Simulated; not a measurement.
## FeS2 (Pa-3): the dielectric response by several routes

How strongly does FeS2 (Pa-3) screen? Routes: perturbation theory, a sum over states and the RPA step of G0W0.

Method: linear response on PBE, plane waves, PAW.

Report form: the programs' logs are mostly left out.

In doubt: one-shot GW on d or f shells is unsure (step 4), so the values of those runs are not to be relied on.

## Step 1: The starting structure

The structure is cubic, space group Pa-3 (No. 205). The conventional cell has a = 5.418 Å, b = 5.418 Å, c = 5.418 Å, α = 90.00°, β = 90.00°, γ = 90.00°. Nearest to Fe lie 6 S at 2.26 Å. S has 1 S at 2.16 Å and 3 Fe at 2.26 Å nearest. Farther neighbours and most contacts between anions are not listed.

The cell and positions come from the Crystallography Open Database and are kept as given unless a step says otherwise. The default PAW set here is soft_2. Its files were made with PBE.

## Step 2: Response to a homogeneous field

ε∞ sets how strongly the crystal screens. Perturbation theory gives it with local fields and without a sum over empty bands.

This step: dielectric response by perturbation theory, PBE, plane waves, PAW.

Input file input.yaml:

```yaml
crystal:
  lattice:
    - [5.4178, 0.0, 0.0]
    - [0.0, 5.4178, 0.0]
    - [0.0, 0.0, 5.4178]
  atoms:
    - { symbol: Fe, position: [0.0, 0.0, 0.0] }
    - { symbol: Fe, position: [0.5, 0.0, 0.5] }
    - { symbol: Fe, position: [0.5, 0.5, 0.0] }
    - { symbol: Fe, position: [0.0, 0.5, 0.5] }
    - { symbol: S, position: [0.38482, 0.38482, 0.38482] }
    - { symbol: S, position: [0.11518, 0.61518, 0.88482] }
    - { symbol: S, position: [0.88482, 0.11518, 0.61518] }
    - { symbol: S, position: [0.61518, 0.88482, 0.11518] }
    - { symbol: S, position: [0.61518, 0.61518, 0.61518] }
    - { symbol: S, position: [0.88482, 0.38482, 0.11518] }
    - { symbol: S, position: [0.11518, 0.88482, 0.38482] }
    - { symbol: S, position: [0.38482, 0.11518, 0.88482] }
kpoints:
  mp_grid: { grid: [4, 4, 4] }
hamiltonian:
  xc: pbe
scf:
  occupations: { method: fixed }
dielectric: {}
```

Launch:

```bash
> dft run input.yaml --threads 3 --pin off --max-ram 92160MiB --backend cuda --events-out ev --progress --plain --runs-dir out --devices 1 --max-vram 13GiB
```

The job ended after 33 s (1 × NVIDIA H100 80GB HBM3 (shared by 6 runs) with 3 threads of AMD EPYC 7R13 (Zen 3), shared host; peak memory 2.1 GiB; 44 s of CPU time).

This step gave:

```yaml
stated_error_of_eps_infinity: 0.063
```

One over ε∞ averages 0.05, well under the quarter of exact exchange in PBE0, which by this rule of thumb may open the gap too far.

High-frequency dielectric tensor:

```
20.23  0.00  0.00
 0.00 20.23  0.00
 0.00  0.00 20.23
```

Born effective charge (e), principal values of the symmetric part by kind of site:

| atom | atoms with these values | low | middle | high | mean |
| --- | --- | --- | --- | --- | --- |
| Fe1 | 4 | -5.09 | -4.28 | -4.28 | -4.55 |
| S5 | 8 | 2.19 | 2.19 | 2.44 | 2.28 |

In full for Fe1:

```
-4.55 -0.38 -0.16
-0.16 -4.55 -0.38
-0.38 -0.16 -4.55
```

## Step 3: Independent-particle spectrum

The independent-particle spectrum shows where the oscillator strength lies, before excitons and local fields.

This step: independent-particle optics on PBE, plane waves, PAW.

Changes to input.yaml since step 2:

```diff
@@ -24,2 +24,4 @@
   occupations: { method: fixed }
-dielectric: {}
+  n_extra_bands: 109
+output:
+  optics: { e_range: [0, 25], de: 0.1, sigma: 0.2 }
```

Elapsed: 44 s, on 1 × NVIDIA H100 80GB HBM3 (shared by 6 runs) with 3 threads; peak memory 2 GiB.

Numbers from this step:

```yaml
eps_infinity_without_local_fields_xx_yy_zz: 20.64, 20.64, 20.64
electrons_in_the_f_sum_xx_yy_zz: 66.02, 66.02, 66.02
bands_in_the_explicit_sum_the_static_value_is_completed_to_all_bands: 165
```

The sum gives ε∞ = 20.64 without local fields.

Independent particles, no local fields, Gaussian width 0.2 eV. Table of ε₂, xx=yy=zz by photon energy; read off at these points:

| photon energy (eV) | ε₂, xx=yy=zz |
| --- | --- |
| 0.0 | 0 |
| 1.0 | 0.180 |
| 2.0 | 30.5 |
| 3.0 | 16.9 |
| 4.0 | 13.1 |
| 5.0 | 9.65 |
| 6.0 | 7.60 |
| 7.0 | 8.04 |
| 7.2 | 8.52 |
| 8.0 | 4.52 |
| 9.0 | 7.17 |
| 9.4 | 7.87 |
| 10.0 | 6.59 |
| 11.0 | 4.74 |
| 12.0 | 3.35 |
| 13.0 | 2.60 |
| 14.0 | 2.39 |
| 15.0 | 1.50 |
| 16.0 | 1.22 |
| 17.0 | 0.992 |
| 18.0 | 0.677 |
| 19.0 | 0.487 |
| 20.0 | 0.449 |
| 21.0 | 0.393 |
| 22.0 | 0.314 |
| 23.0 | 0.299 |
| 24.0 | 0.262 |
| 25.0 | 0.194 |

Independent particles, no local fields, Gaussian width 0.2 eV. Table of loss function, xx=yy=zz by photon energy; read off at these points:

| photon energy (eV) | loss function, xx=yy=zz |
| --- | --- |
| 1 | 3.0e-4 |
| 2 | 0.0188 |
| 3 | 0.0543 |
| 4 | 0.0761 |
| 5 | 0.103 |
| 6 | 0.125 |
| 7 | 0.123 |
| 8 | 0.219 |
| 9 | 0.135 |
| 10 | 0.136 |
| 11 | 0.159 |
| 12 | 0.186 |
| 13 | 0.242 |
| 14 | 0.243 |
| 15 | 0.277 |
| 16 | 0.325 |
| 17 | 0.397 |
| 18 | 0.462 |
| 19 | 0.627 |
| 20 | 1.04 |
| 21 | 1.41 |
| 22 | 2.08 |
| 23 | 3.04 |
| 24 | 3.75 |
| 25 | 4.90 |

## Step 4: RPA screening from the G0W0 run

G0W0 replaces the xc potential by the self-energy, built once from these orbitals. Only a window of levels is corrected, while the sums run over the empty bands that the input names.

This step: G0W0 on PBE, plane waves, PAW.

Changes to input.yaml since step 3:

```diff
@@ -24,4 +24,7 @@
   occupations: { method: fixed }
-  n_extra_bands: 109
-output:
-  optics: { e_range: [0, 25], de: 0.1, sigma: 0.2 }
+gw:
+  n_empty_bands: 872
+  ecut_chi: 180.0
+  qp_bands: [v4, c4]
+  qp_kpoints: band_edges
+  screening: { model: contour_deformation }
```

It took 1.9 min on 1 × NVIDIA H100 80GB HBM3 (shared by 6 runs) with 3 threads; peak memory 3.5 GiB.

This step gave:

```yaml
bands_summed: 928
rpa_eps_infinity_on_this_mesh_eigenvalues: 19.91, 19.91, 19.91
plane_waves_in_the_screening_matrix: 895
g0w0_gap_on_the_mesh: 0.04149 eV
k_of_the_valence_top: 0, 0, 0
k_of_the_conduction_bottom: 0, 0, 0
starting_gap_on_the_mesh: 0.6039 eV
least_direct_g0w0_gap_on_the_computed_points: 0.04149 eV
```

The gap on the mesh goes from 0.60 eV to 0.04 eV, a correction of −0.56 eV, though a band edge has moved to another state.

Mean over the mesh in bins of 0.25 1/Å. The static inverse dielectric function, diagonal by length of q+G:

length of q+G (Å⁻¹), static inverse dielectric function, diagonal and a bar:
```
     0.29      0.069 
     0.48      0.097 #
     0.76      0.156 ###
     1.27      0.290 #######
     1.51      0.358 ##########
     1.76      0.425 ############
     2.01      0.488 ##############
     2.50      0.605 ##################
     2.75      0.654 ###################
     3.00      0.700 #####################
     3.25      0.739 ######################
     3.75      0.802 ########################
     4.00      0.828 #########################
     4.25      0.852 ##########################
     4.50      0.874 ###########################
     5.00      0.910 ############################
     5.25      0.925 ############################
     5.51      0.937 #############################
     5.75      0.947 #############################
     6.25      0.963 ##############################
     6.50      0.969 ##############################
     6.75      0.974 ##############################
```

## Step 5: The values together

Times are wall times on 1 × NVIDIA H100 80GB HBM3 (shared by 6 runs) with 3 threads of AMD EPYC 7R13 (Zen 3), shared host, good to a factor of about two.

| method | mesh | ε∞, low | middle | high | mean | time |
| --- | --- | --- | --- | --- | --- | --- |
| perturbation theory (local fields and xc kernel) | 4×4×4 (response on 64 points) | 20.23 | 20.23 | 20.23 | 20.23 | 33 s |
| sum over states (no local fields) | 4×4×4 | 20.64 | 20.64 | 20.64 | 20.64 | 44 s |
| RPA with local fields, on the GW mesh | 4×4×4 | 19.91 | 19.91 | 19.91 | 19.91 | 1.9 min |

## Step 6: What came out

```
perturbation theory (local fields and xc kernel) : 20.23, 20.23, 20.23
sum over states (no local fields)                : 20.64, 20.64, 20.64
RPA with local fields, on the GW mesh            : 19.91, 19.91, 19.91
```

**Reading.** Mean Born effective charge: Fe1 -4.55, S5 2.28 e. The ε₂, xx=yy=zz has its highest peak at 2.1 eV. The sum without local fields gives 20.64 in the mean against 20.23 by perturbation theory; local fields lower ε∞ and the xc kernel gives part of it back, though the sum also carries the error of its own mesh. The RPA values on the 4×4×4 mesh average 0.98 times those of perturbation theory (means 19.91 and 20.23). Without the xc kernel RPA should lie a little lower, and the mean does, by little. PBE usually puts the gap too low, which tends to raise ε∞. Ions are clamped, so the lattice part of the static constant is not in these numbers.

[Paths, hosts, dates, memory and timing lines, banners, echoed tables and standing remarks are left out of the program output.]

[Logs are printed without paths, hosts, clocks, repeated set-up lines and the standing remarks that a program may print on its own settings, such as how far it seeks lower states.]

[Runs of the session that timed out or met a known fault of the program may be left out.]

[Cells called generated may have been cut or substituted from an entry of the Crystallography Open Database or the Materials Project.]

[Hosts, paths, dates, database ids (printed as entryN), source tags and the programs' standing remarks are cut or masked in the printed files.]
